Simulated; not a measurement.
# MoP (P-6m2): phonons up a ladder of methods

Wanted: the same phonon run on MoP (P-6m2) at several levels of theory.

Calculated with an electronic-structure code; DFT PBEsol, scalar-relativistic, plane waves, PAW, in the first sound run; inputs show where later runs differ.

## (1) Starting point

The structure is hexagonal, space group P-6m2 (No. 187). Conventional cell: a = 3.223 Å, b = 3.223 Å, c = 3.191 Å, α = 90.00°, β = 90.00°, γ = 120.00°. Mo has 6 P at 2.45 Å nearest. P has 6 Mo at 2.45 Å nearest. Farther neighbours are not listed.

## (2) Relaxation

The cell and atoms are relaxed, since residual forces and stress would shift the frequencies.

File input.yaml:

```yaml
crystal:
  lattice:
    - [3.223, 0.0, 0.0]
    - [-1.6115, 2.7911998764, 0.0]
    - [0.0, 0.0, 3.191]
  atoms:
    - { symbol: Mo, position: [0.0, 0.0, 0.0] }
    - { symbol: P, position: [0.3333333333, 0.6666666667, 0.5] }
kpoints:
  mp_grid: { grid: [15, 15, 14] }
hamiltonian:
  xc: pbesol
scf:
  occupations: { method: gaussian, width: 0.1 }
output:
  forces: true
  stress: true
  eigenvalues: true
  write_density: true
  write_potential: true
  elf: true
  volumetric_format: npy
relax:
  adjacent_minimum: "off"
  f_tol: 0.005
  max_steps: 80
  cell: { stress_tol: 0.05 }
```

Started as:

```console
$ dft run input.yaml --threads 4 --pin off --max-ram 14336MiB --backend cpu --events-out ev --progress --plain --runs-dir out
```

Numbers of over 12 decimals in the logs are rounded to 6 here.

The program printed:

```text
Engine: dft, aarch64-unknown-linux-gnu
Pseudopotentials: kind: paw
Pseudopotential: Mo, paw, valence charge 14, recommended cutoff 420 eV (normal), Mo.paw
Pseudopotential: P, paw, valence charge 5, recommended cutoff 420 eV (normal), P.paw
Functional definition: PBEsol
  exchange = pbesol_x
  correlation = pbesol_c
Crystal: 2 atoms, lattice volume = 28.706 Å³
Basis set: ecut = 420 eV, 551 PW (Γ), exchange–correlation on 48×48×48 points (8 copies of the dense FFT grid, shifted against one another)
Bands: 14, of which v1, the nominal top of the filled ones, is band 10 counted from 1 (9 counted from 0)
Symmetry: 12 space group operations
Space group: P-6m2 (ITA 187), of the structure as read, at distance tolerance 3.1e-5 Å
k-points: 216 of 3150 (time reversal used)
Non-local potential: Mo, projectors of the file, l = 0: 3, l = 1: 2, l = 2: 2, l = 3: 1
Non-local potential: P, projectors of the file, l = 0: 2, l = 1: 2, l = 2: 2
PAW form: soft (Blöchl's): semilocal exchange-correlation on the pseudo side does not see the compensation charge
PAW frozen core: Mo, regenerated for the run's functional, and the local potential with it (the file was generated under x = pbe(κ = 0.804, μ = 0.219515), c = pbe(β = 0.066725))
PAW frozen core: P, regenerated for the run's functional, and the local potential with it (the file was generated under x = pbe(κ = 0.804, μ = 0.219515), c = pbe(β = 0.066725))
PAW one-centre angular grid: Mo, 590 points (default); XC on 64 Gauss nodes
PAW one-centre angular grid: P, 110 points (default); XC on 64 Gauss nodes
Initial density: superposition of atomic densities (neutral atoms: chi_scale 0, normalization atom), corrected by the library's trained network
Initial wavefunctions: pseudopotential atomic-orbital guess
Functional: x = pbesol(κ = 0.804, μ = 0.123457), c = pbesol(β = 0.046)
SCF iter   1: F=—  HF=-5639.032523 eV  |F-HF|=—  |Δ(HF+E_count)|=         —  Δρ=7.46e-3  dr2=6.86e-3  ethr=1.77e-3  ⟨swp⟩=5.1  Hψ=17757  notcnv=0
preconditioner: auto → none  [metal: Δε(μ)=0.018 eV  Ē_g=8.828 eV  σ=0.100 eV  W_gap=0.10  n_scr=8 (ndim 8)  ℏωp=23.0 eV  f_vac=0.000  D(μ)=0.96/eV (n_scr^D=8)  sad-step TF]
SCF iter   2: F=—  HF=-5639.032213 eV  |F-HF|=—  |Δ(HF+E_count)|=   3.10e-4  Δρ=4.28e-3  dr2=2.46e-3  ethr=3.61e-5  ⟨swp⟩=1.1  Hψ=4775  notcnv=0
SCF iter   3: F=—  HF=-5639.032206 eV  |F-HF|=—  |Δ(HF+E_count)|=   7.50e-6  Δρ=2.12e-4  dr2=7.93e-6  ethr=1.29e-5  ⟨swp⟩=2.3  Hψ=4404  notcnv=0
SCF iter   4: F=—  HF=-5639.032205 eV  |F-HF|=—  |Δ(HF+E_count)|=   3.38e-7  Δρ=3.71e-5  dr2=2.44e-7  ethr=4.17e-8  ⟨swp⟩=2.3  Hψ=4856  notcnv=0
iter 5 did not close the SCF: its close was put off for the readings that it lacked (scf_convergence_deferred on its scf_iter line)
SCF iter   5: F=-5639.032205 eV  HF=-5639.032205 eV  |F-HF|=2.92e-9  |Δ(HF+E_count)|=   1.85e-9  Δρ=5.19e-6  dr2=5.72e-9  ethr=1.28e-9  ⟨swp⟩=2.3  Hψ=4598  notcnv=0
SCF iter   6: F=-5639.032205 eV  HF=-5639.032205 eV  |F-HF|=1.52e-10  |Δ(HF+E_count)|=   1.06e-9  Δρ=1.19e-6  dr2=2.97e-10  ethr=3.01e-11  ⟨swp⟩=6.0  Hψ=16447  notcnv=0
the search or the solves at the SCF's close seem to have found levels that the self-consistency loop had missed (the run counts 1). By its estimate they hold under 1e-12 electrons; where the run keeps them, the occupations were computed again with them
SCF 1 converged in 6 iterations: F = -5639.032205 eV  dr2 = 2.97e-10
  greatest PAW one-centre occupation: 0.999 electrons in one spin orbital (limit 2), on the Mo atom at site 0 (counted from 0), in its partial waves of l = 0
relax step   1: F+E_penalty+E_count = -5639.03220517 eV  Δ(F+E_penalty+E_count) = +0.000e0 eV  max|allowed force component| = 9.252e-18 eV/Å  Δτ_max = 0.0000 Å  P = -3.689 GPa  Ω = 28.706 Å³  (6 SCF iters, dr2 threshold 1.00e-7 eV, accepted)
Crystal: 2 atoms, lattice volume = 28.126 Å³
Initial density: handed on by an earlier stage of this run
Initial wavefunctions: those handed on with the density
iter 1 solved again at ethr=3.32e-6 eV; its pass at ethr=3.10e-3 eV (dr2=6.30e-4 eV) is discarded
SCF iter   1: F=—  HF=-5639.037200 eV  |F-HF|=—  |Δ(HF+E_count)|=         —  Δρ=1.40e-3  dr2=6.05e-4  ethr=3.32e-6  ⟨swp⟩=1.1  Hψ=19386  notcnv=0
preconditioner: auto → none  [metal: Δε(μ)=0.006 eV  Ē_g=8.976 eV  σ=0.100 eV  W_gap=0.04  n_scr=8 (ndim 8)  ℏωp=23.2 eV  f_vac=0.000  D(μ)=0.95/eV (n_scr^D=8)]
SCF iter   2: F=—  HF=-5639.037085 eV  |F-HF|=—  |Δ(HF+E_count)|=   1.15e-4  Δρ=6.55e-4  dr2=1.13e-4  ethr=3.18e-6  ⟨swp⟩=1.1  Hψ=3044  notcnv=0
SCF iter   3: F=—  HF=-5639.037067 eV  |F-HF|=—  |Δ(HF+E_count)|=   1.79e-5  Δρ=7.68e-5  dr2=7.91e-7  ethr=5.97e-7  ⟨swp⟩=2.3  Hψ=3990  notcnv=0
iter 4 did not close the SCF: its close was put off for the readings that it lacked (scf_convergence_deferred on its scf_iter line)
SCF iter   4: F=-5639.037067 eV  HF=-5639.037067 eV  |F-HF|=8.61e-9  |Δ(HF+E_count)|=   1.01e-7  Δρ=1.26e-5  dr2=2.45e-8  ethr=4.16e-9  ⟨swp⟩=2.5  Hψ=4978  notcnv=0
iter 5 did not close the SCF: its close was put off for the readings that it lacked (scf_convergence_deferred on its scf_iter line)
SCF iter   5: F=-5639.037067 eV  HF=-5639.037067 eV  |F-HF|=2.20e-10  |Δ(HF+E_count)|=  8.91e-11  Δρ=2.50e-6  dr2=4.61e-10  ethr=1.29e-10  ⟨swp⟩=2.7  Hψ=4887  notcnv=0
SCF iter   6: F=-5639.037067 eV  HF=-5639.037067 eV  |F-HF|=0.00e0  |Δ(HF+E_count)|=  2.66e-10  Δρ=1.79e-7  dr2=5.59e-12  ethr=2.43e-12  ⟨swp⟩=4.2  Hψ=14219  notcnv=0
SCF 2 converged in 6 iterations: F = -5639.037067 eV  dr2 = 5.59e-12
relax step   2: F+E_penalty+E_count = -5639.03706743 eV  Δ(F+E_penalty+E_count) = -4.862e-3 eV  max|allowed force component| = 9.252e-18 eV/Å  Δτ_max = 0.0000 Å  P = +1.057 GPa  Ω = 28.126 Å³  energy of the carried Pulay correction = +1.244e-4 eV  (6 SCF iters, dr2 threshold 2.00e-7 eV, accepted)
Crystal: 2 atoms, lattice volume = 28.268 Å³
iter 1 solved again at ethr=3.86e-7 eV; its pass at ethr=3.10e-3 eV (dr2=7.33e-5 eV) is discarded
SCF iter   1: F=—  HF=-5639.037511 eV  |F-HF|=—  |Δ(HF+E_count)|=         —  Δρ=5.46e-4  dr2=7.61e-5  ethr=3.86e-7  ⟨swp⟩=2.5  Hψ=19489  notcnv=0
preconditioner: auto → none  [metal: Δε(μ)=0.012 eV  Ē_g=8.939 eV  σ=0.100 eV  W_gap=0.07  n_scr=8 (ndim 8)  ℏωp=23.2 eV  f_vac=0.000  D(μ)=0.96/eV (n_scr^D=8)]
SCF iter   2: F=—  HF=-5639.037491 eV  |F-HF|=—  |Δ(HF+E_count)|=   2.05e-5  Δρ=2.30e-4  dr2=9.41e-6  ethr=3.86e-7  ⟨swp⟩=2.6  Hψ=4223  notcnv=0
SCF iter   3: F=—  HF=-5639.037489 eV  |F-HF|=—  |Δ(HF+E_count)|=   1.31e-6  Δρ=5.63e-5  dr2=4.78e-7  ethr=4.95e-8  ⟨swp⟩=1.2  Hψ=3261  notcnv=0
iter 4 did not close the SCF: its close was put off for the readings that it lacked (scf_convergence_deferred on its scf_iter line)
SCF iter   4: F=-5639.037489 eV  HF=-5639.037489 eV  |F-HF|=1.79e-10  |Δ(HF+E_count)|=   1.64e-8  Δρ=5.23e-6  dr2=2.95e-9  ethr=2.51e-9  ⟨swp⟩=2.2  Hψ=4053  notcnv=0
iter 5 did not close the SCF: its close was put off for the readings that it lacked (scf_convergence_deferred on its scf_iter line)
SCF iter   5: F=-5639.037489 eV  HF=-5639.037489 eV  |F-HF|=7.28e-12  |Δ(HF+E_count)|=  9.50e-10  Δρ=7.06e-7  dr2=5.64e-11  ethr=1.55e-11  ⟨swp⟩=2.7  Hψ=5009  notcnv=0
SCF iter   6: F=-5639.037489 eV  HF=-5639.037489 eV  |F-HF|=9.09e-13  |Δ(HF+E_count)|=  9.09e-12  Δρ=1.16e-7  dr2=3.06e-12  ethr=1.00e-12  ⟨swp⟩=4.0  Hψ=13647  notcnv=0
SCF 3 converged in 6 iterations: F = -5639.037489 eV  dr2 = 3.06e-12
relax step   3: F+E_penalty+E_count = -5639.03748928 eV  Δ(F+E_penalty+E_count) = -4.219e-4 eV  max|allowed force component| = 3.701e-17 eV/Å  Δτ_max = 0.0000 Å  P = +0.008 GPa  Ω = 28.268 Å³  energy of the carried Pulay correction = +9.479e-5 eV  (6 SCF iters, dr2 threshold 2.00e-7 eV, accepted)
[...]
relax step   4: F+E_penalty+E_count = -5639.03754640 eV  Δ(F+E_penalty+E_count) = -5.712e-5 eV  max|allowed force component| = 1.850e-17 eV/Å  Δτ_max = 0.0000 Å  P = -0.001 GPa  Ω = 28.260 Å³  energy of the carried Pulay correction = +9.597e-5 eV  (6 SCF iters, dr2 threshold 2.00e-7 eV, accepted)
Initial wavefunctions: pseudopotential atomic-orbital guess (no wavefunctions were taken with the density)
iter 1 solved again at ethr=2.58e-8 eV; its pass at ethr=3.10e-3 eV (dr2=4.89e-6 eV) is discarded
SCF iter   1: F=—  HF=-5639.037456 eV  |F-HF|=—  |Δ(HF+E_count)|=         —  Δρ=2.19e-5  dr2=1.74e-8  ethr=2.58e-8  ⟨swp⟩=3.1  Hψ=26770  notcnv=0
preconditioner: auto → none  [metal: Δε(μ)=0.010 eV  Ē_g=8.940 eV  σ=0.100 eV  W_gap=0.06  n_scr=8 (ndim 8)  ℏωp=23.2 eV  f_vac=0.000  D(μ)=0.96/eV (n_scr^D=8)]
SCF iter   2: F=—  HF=-5639.037456 eV  |F-HF|=—  |Δ(HF+E_count)|=   7.79e-8  Δρ=1.07e-5  dr2=3.71e-9  ethr=9.16e-11  ⟨swp⟩=2.4  Hψ=4947  notcnv=0
SCF iter   3: F=—  HF=-5639.037456 eV  |F-HF|=—  |Δ(HF+E_count)|=   3.97e-9  Δρ=6.21e-7  dr2=2.77e-11  ethr=1.96e-11  ⟨swp⟩=3.0  Hψ=5059  notcnv=0
iter 4 did not close the SCF: its close was put off for the readings that it lacked (scf_convergence_deferred on its scf_iter line)
SCF iter   4: F=-5639.037456 eV  HF=-5639.037456 eV  |F-HF|=1.82e-12  |Δ(HF+E_count)|=  2.09e-11  Δρ=1.19e-7  dr2=1.22e-12  ethr=1.00e-12  ⟨swp⟩=1.0  Hψ=3024  notcnv=0
iter 5 did not close the SCF: its close was put off for the readings that it lacked (scf_convergence_deferred on its scf_iter line)
SCF iter   5: F=-5639.037456 eV  HF=-5639.037456 eV  |F-HF|=9.09e-13  |Δ(HF+E_count)|=  2.73e-12  Δρ=1.15e-8  dr2=5.63e-14  ethr=1.00e-12  ⟨swp⟩=1.0  Hψ=3024  notcnv=0
iter 6 did not close the SCF: its close was put off for the readings that it lacked (scf_convergence_deferred on its scf_iter line)
SCF iter   6: F=-5639.037456 eV  HF=-5639.037456 eV  |F-HF|=1.82e-12  |Δ(HF+E_count)|=  9.09e-13  Δρ=2.01e-9  dr2=5.09e-16  ethr=1.00e-12  ⟨swp⟩=1.0  Hψ=3024  notcnv=0
iter 7 did not close the SCF: its close was put off for the readings that it lacked (scf_convergence_deferred on its scf_iter line)
SCF iter   7: F=-5639.037456 eV  HF=-5639.037456 eV  |F-HF|=9.09e-13  |Δ(HF+E_count)|=  9.09e-13  Δρ=6.66e-10  dr2=1.90e-16  ethr=1.00e-12  ⟨swp⟩=1.0  Hψ=3024  notcnv=0
SCF iter   8: F=-5639.037456 eV  HF=-5639.037456 eV  |F-HF|=0.00e0  |Δ(HF+E_count)|=  9.09e-13  Δρ=1.15e-10  dr2=4.92e-18  ethr=1.00e-12  ⟨swp⟩=2.0  Hψ=7726  notcnv=0
SCF 5 converged in 8 iterations: F = -5639.037456 eV  dr2 = 4.92e-18
relax step   5: F+E_penalty+E_count = -5639.03745560 eV  Δ(F+E_penalty+E_count) = +9.079e-5 eV  max|allowed force component| = 1.850e-17 eV/Å  Δτ_max = 0.0000 Å  P = -0.003 GPa  Ω = 28.260 Å³  stress off target by 6.06e-3 GPa  SCF on the basis re-selected at this cell (its energy is not comparable with the rows above)  (8 SCF iters)
basis re-selected at this cell: Δ(F+E_penalty+E_count) = +9.079e-5 eV, ΔP = -0.002 GPa vs the last step (what re-selecting the basis moved, of the pressure what is left beyond the Pulay correction that the steps carried, after the strain that the cell walked since its last selection, with what the two solves' SCF thresholds leave and, on support functions, any second-order correction that the steps lacked; it is no m [...]
SCF converged after 8 iterations
Free energy (F): -5639.037456 eV
Harris-Foulkes:  -5639.037456 eV  (|F-HF|=0.00e0)
Internal energy: -5639.032655 eV  (E = F + TS)
E sigma→0 (E₀):  -5639.035055 eV
Entropy (-TS):   -0.004801 eV (-2.400 meV/atom)
Fermi energy:    17.462360 eV
--- Per-component energies (eV) ---
  E_band       = -58.501087
  E_kinetic    = 518.292912
  E_local      = -1015.803776  (includes V_loc(G=0)·N_el)
  E_nonlocal   = 178.508101
  E_hartree    = 353.383380
  E_xc         = -246.411046
  E_vxc        = -293.130450  (∫ρ·V_xc dr)
  E_paw        = -3698.270332  (= ΣΔE_a)
  E_vpaw       = -153.134680  (= ΣTr[D̂ρ^β])
  E_aug_tail   = 0.000045  (compensation charges beyond the density's cutoff)
  E_ewald      = -1728.987335
  E_core_change = 0.255395  (= ΣΔE_core)
  E_smearing   = -0.004801  (= −TS)
  E_closure    = -0.000000  (closes the sum)
  Σ components = -5639.037456   (vs F -5639.037456, Δ=0.00e0)
--- Forces (eV/Å), atoms counted from 1 ---
  atom   1  Mo     0.00000000     0.00000000     0.00000000
  atom   2  P      0.00000000     0.00000000     0.00000000
  max |Σ_I F_I| component: 3.70e-17 eV/Å
--- Stress (GPa, compression-positive) ---
       -0.006064       0.000000       0.000000
        0.000000      -0.006064       0.000000
        0.000000       0.000000       0.001932
  P = ⅓ Tr σ = -0.0034 GPa (-0.034 kbar)
--- Band table (eV; the first three rows and the last of 216) ---
  k-point 0: bands = [... 6 lower, 14.1144, 14.1144, 16.8062, 17.7667, 17.7667, 21.6960, 21.6960, 23.0191]
  k-point 1: bands = [... 6 lower, 14.1543, 14.1543, 16.7554, 17.5425, 17.5425, 21.8815, 21.8815, 23.0878]
  k-point 2: bands = [... 6 lower, 14.2687, 14.2687, 16.7360, 17.0331, 17.0331, 22.1454, 22.1454, 23.2817]
  k-point 215: bands = [... 6 lower, 11.7074, 14.2367, 16.1070, 19.0521, 20.9105, 21.7614, 21.8090, 22.5015]
--- Relaxed structure (4 steps of the walk, 4 accepted, 1 SCFs on fresh bases) ---
  F+E_penalty+E_count = -5639.03745560 eV   max|allowed force component| = 1.850e-17 eV/Å   (the final SCF, on the basis selected at the relaxed cell)
  cell:  # Å, volume = 28.2601 Å³
    - [3.206771, 0, 0.0]
    - [-1.603385, 2.777145, 0.0]
    - [0.0, 0.0, 3.173267]
  atoms:
    - { symbol: Mo, position: [0, -3.700743415524894e-17, 0.0] }
    - { symbol: P, position: [0.333333, 0.666667, 0.500000] }
```

It took 12 s on 4 threads of Arm Neoverse V1, shared host; peak memory 0.45 GiB; 47 s of CPU time.

Relaxation path:

```csv
step,energy less that of the first step (eV),largest force component (eV/Å),pressure (GPa),volume (Å³)
1,0.0000,0.0000,-3.69,28.71
2,-0.0049,0.0000,1.06,28.13
3,-0.0053,0.0000,0.01,28.27
4,-0.0053,0.0000,0.00,28.26
5*,-0.0053,0.0000,0.00,28.26
```

Relaxation steps marked * repeat the geometry before them on a plane-wave basis chosen anew for their cell, so energy and pressure can jump there.

Forces are held to the 12 operations that the run works with; a distortion that breaks them can't arise in this run.

```csv
"conventional cell, symmetrised",before,after,change
a (Å),3.223,3.207,-0.5 %
b (Å),3.223,3.207,-0.5 %
c (Å),3.191,3.173,-0.6 %
volume (Å³/atom),14.35,14.13,-1.6 %
```

The relaxed structure:

```xyz
2
Lattice="3.2068 0.0000 0.0000 -1.6034 2.7771 0.0000 0.0000 0.0000 3.1733" Properties=species:S:1:pos:R:3 pbc="T T T"
Mo    0.0000    0.0000    0.0000
P     0.0000    1.8514    1.5866
```

Numbers from this step:

```yaml
pressure: -0.003398 GPa
volume_per_atom: 14.13 Å³
gap_on_the_k_mesh: 0 eV
```

Valence density in the ac plane at fractional y = 0.667, with atoms of P within 0.2 Å of it. It is the smooth field of the valence electrons, not physical close to the nuclei.

Ten even steps from '_' (0.05 e/Å³) to '@' (0.93 e/Å³):
```
++--::::::::::::::::--==++##%%%%##
==--------------------====++****++
----======++++======------========
--==++****####****++==------::----
--==**############**++==--::::::::
--++####**====++####**==--::..::::
--++##**--..__::++##**==--::....::
==++##++::____..==##**==--::....::
--++##**--..__::++##**==--::....::
--++####**====++####**==--::..::::
--==**############**++==--::::::::
--==++****####****++==------::----
----======++++======------========
==--------------------====++****++
++--::::::::::::::::--==++##%%%%##
++--::::::::::::::::--==**%%@@@@##
```
Columns run along a (3.2 Å), rows up along c (3.2 Å). Atoms in or near the plane, at fractional coordinates: P at (0.33, 0.50).

ELF in the ac plane at fractional y = 0.667, with atoms of P within 0.2 Å of it. It is the smooth field of the valence electrons, not physical close to the nuclei.

Ten even steps from '0' (0.00) to '9' (0.78):
```
22233333322233443
33455665543223333
34678888875322222
47899999997532223
68998768999742224
79984113799853235
89951000389864335
89840000279864336
89951000389864335
79984113799853235
68998768999742224
47899999997532223
34678888875322222
33455665543223333
22233333322233443
22222222222234443
```
Columns run along a (3.2 Å), rows up along c (3.2 Å). Atoms in or near the plane, at fractional coordinates: P at (0.33, 0.50).

Electrostatic potential energy in the ac plane at fractional y = 0.667, with atoms of P within 0.2 Å of it. With pseudopotentials it is smooth inside the atoms' cores, unlike the true potential.

Values in eV, 16 rows by 14 columns, each cell a mean:
```
  8  13  16  17  17  18  17  16  14  10   4   0  -1   2
 11  14  15  16  15  15  16  15  14  12   8   5   4   6
 13  14  13  12  11  11  12  13  14  13  11  10   9  11
 14  13  10   4  -2  -2   3   9  13  14  14  14  13  14
 14  10   0 -14 -25 -26 -16  -2   9  14  16  16  16  16
 13   5 -13 -33 -46 -46 -36 -17   2  13  16  17  17  17
 12  -1 -24 -45 -52 -53 -48 -28  -4  11  16  18  18  17
 11  -3 -28 -48 -53 -53 -49 -32  -6  11  16  18  18  17
 12  -1 -24 -45 -52 -53 -48 -28  -4  11  16  18  18  17
 13   5 -13 -33 -46 -46 -36 -17   2  13  16  17  17  17
 14  10   0 -14 -25 -26 -16  -2   9  14  16  16  16  16
 14  13  10   4  -2  -2   3   9  13  14  14  14  13  14
 13  14  13  12  11  11  12  13  14  13  11  10   9  11
 11  14  15  16  15  15  16  15  14  12   8   5   4   6
  8  13  16  17  17  18  17  16  14  10   4   0  -1   2
  8  13  16  17  18  18  17  16  14   9   3  -2  -3   1
```
Columns run along a (3.2 Å; values clipped at the 3rd and 97th percentile), rows up along c (3.2 Å). Atoms in or near the plane, at fractional coordinates: P at (0.33, 0.50).

In this step the volume went from 14.35 to 14.13 Å³/atom.

## (3) Tight relaxation

Phonons need a cell at rest on their own settings, so the relaxation is repeated with tight tolerances on forces and stress on the k mesh and occupations of the first response run.

File input.yaml:

```yaml
crystal:
  lattice:
    - [3.2067708915, 0.0, 0.0]
    - [-1.6033854457, 2.7771450561, 0.0]
    - [0.0, 0.0, 3.1732667433]
  atoms:
    - { symbol: Mo, position: [0.0, 0.0, 0.0] }
    - { symbol: P, position: [0.3333333333, 0.6666666667, 0.5] }
kpoints:
  mp_grid: { grid: [15, 15, 16] }
hamiltonian:
  xc: pbesol
scf:
  occupations: { method: methfessel_paxton, width: 0.2 }
output:
  forces: true
  stress: true
  eigenvalues: true
relax:
  adjacent_minimum: "off"
  f_tol: 0.001
  max_steps: 60
  cell: { stress_tol: 0.01 }
```

The program printed:

```text
[...]
Crystal: 2 atoms, lattice volume = 28.260 Å³
Basis set: ecut = 420 eV, 551 PW (Γ), exchange–correlation on 48×48×48 points (8 copies of the dense FFT grid, shifted against one another)
Bands: 14, of which v1, the nominal top of the filled ones, is band 10 counted from 1 (9 counted from 0)
Symmetry: 12 space group operations
[...]
k-points: 243 of 3600 (time reversal used)
[...]
k-point 242: bands = [... 6 lower, 11.7110, 14.2392, 16.1100, 19.0564, 20.9162, 21.7647, 21.8144, 22.5071]
--- Relaxed structure (3 steps of the walk, 2 accepted, 1 SCFs on fresh bases) ---
[...]
cell:  # Å, volume = 28.2554 Å³
    - [3.206355, -2.8863743444548875e-11, 0]
    - [-1.603177, 2.776785, 0]
    - [0, 0, 3.173566]
  atoms:
    - { symbol: Mo, position: [0, -3.7007434155248937e-17, 0.0] }
    - { symbol: P, position: [0.333333, 0.666667, 0.500000] }
[key lines of the parts left out:]
SCF converged after 4 iterations
Free energy (F): -5639.036543 eV
Fermi energy:    17.467040 eV
P = ⅓ Tr σ = -0.0026 GPa (-0.026 kbar)
```

It took 9.6 s on 4 threads; peak memory 0.45 GiB; 36 s of CPU time.

Little changed from the start: no atom moved by 0.005 Å and no cell edge by 0.1 %.

Numbers from this step:

```yaml
pressure: -0.002567 GPa
```

The forces vanish by symmetry and the pressure is -0.003 GPa, within the tolerances set. The cell now holds 14.13 Å³/atom.

(Continued in part 2 of 3.)

[Logs are printed without paths, hosts, clocks, repeated set-up lines and the standing remarks that a program may print on its own settings, such as how far it seeks lower states.]

[Hosts, paths, dates, database ids (printed as entryN), source tags and the programs' standing remarks are cut or masked in the printed files.]
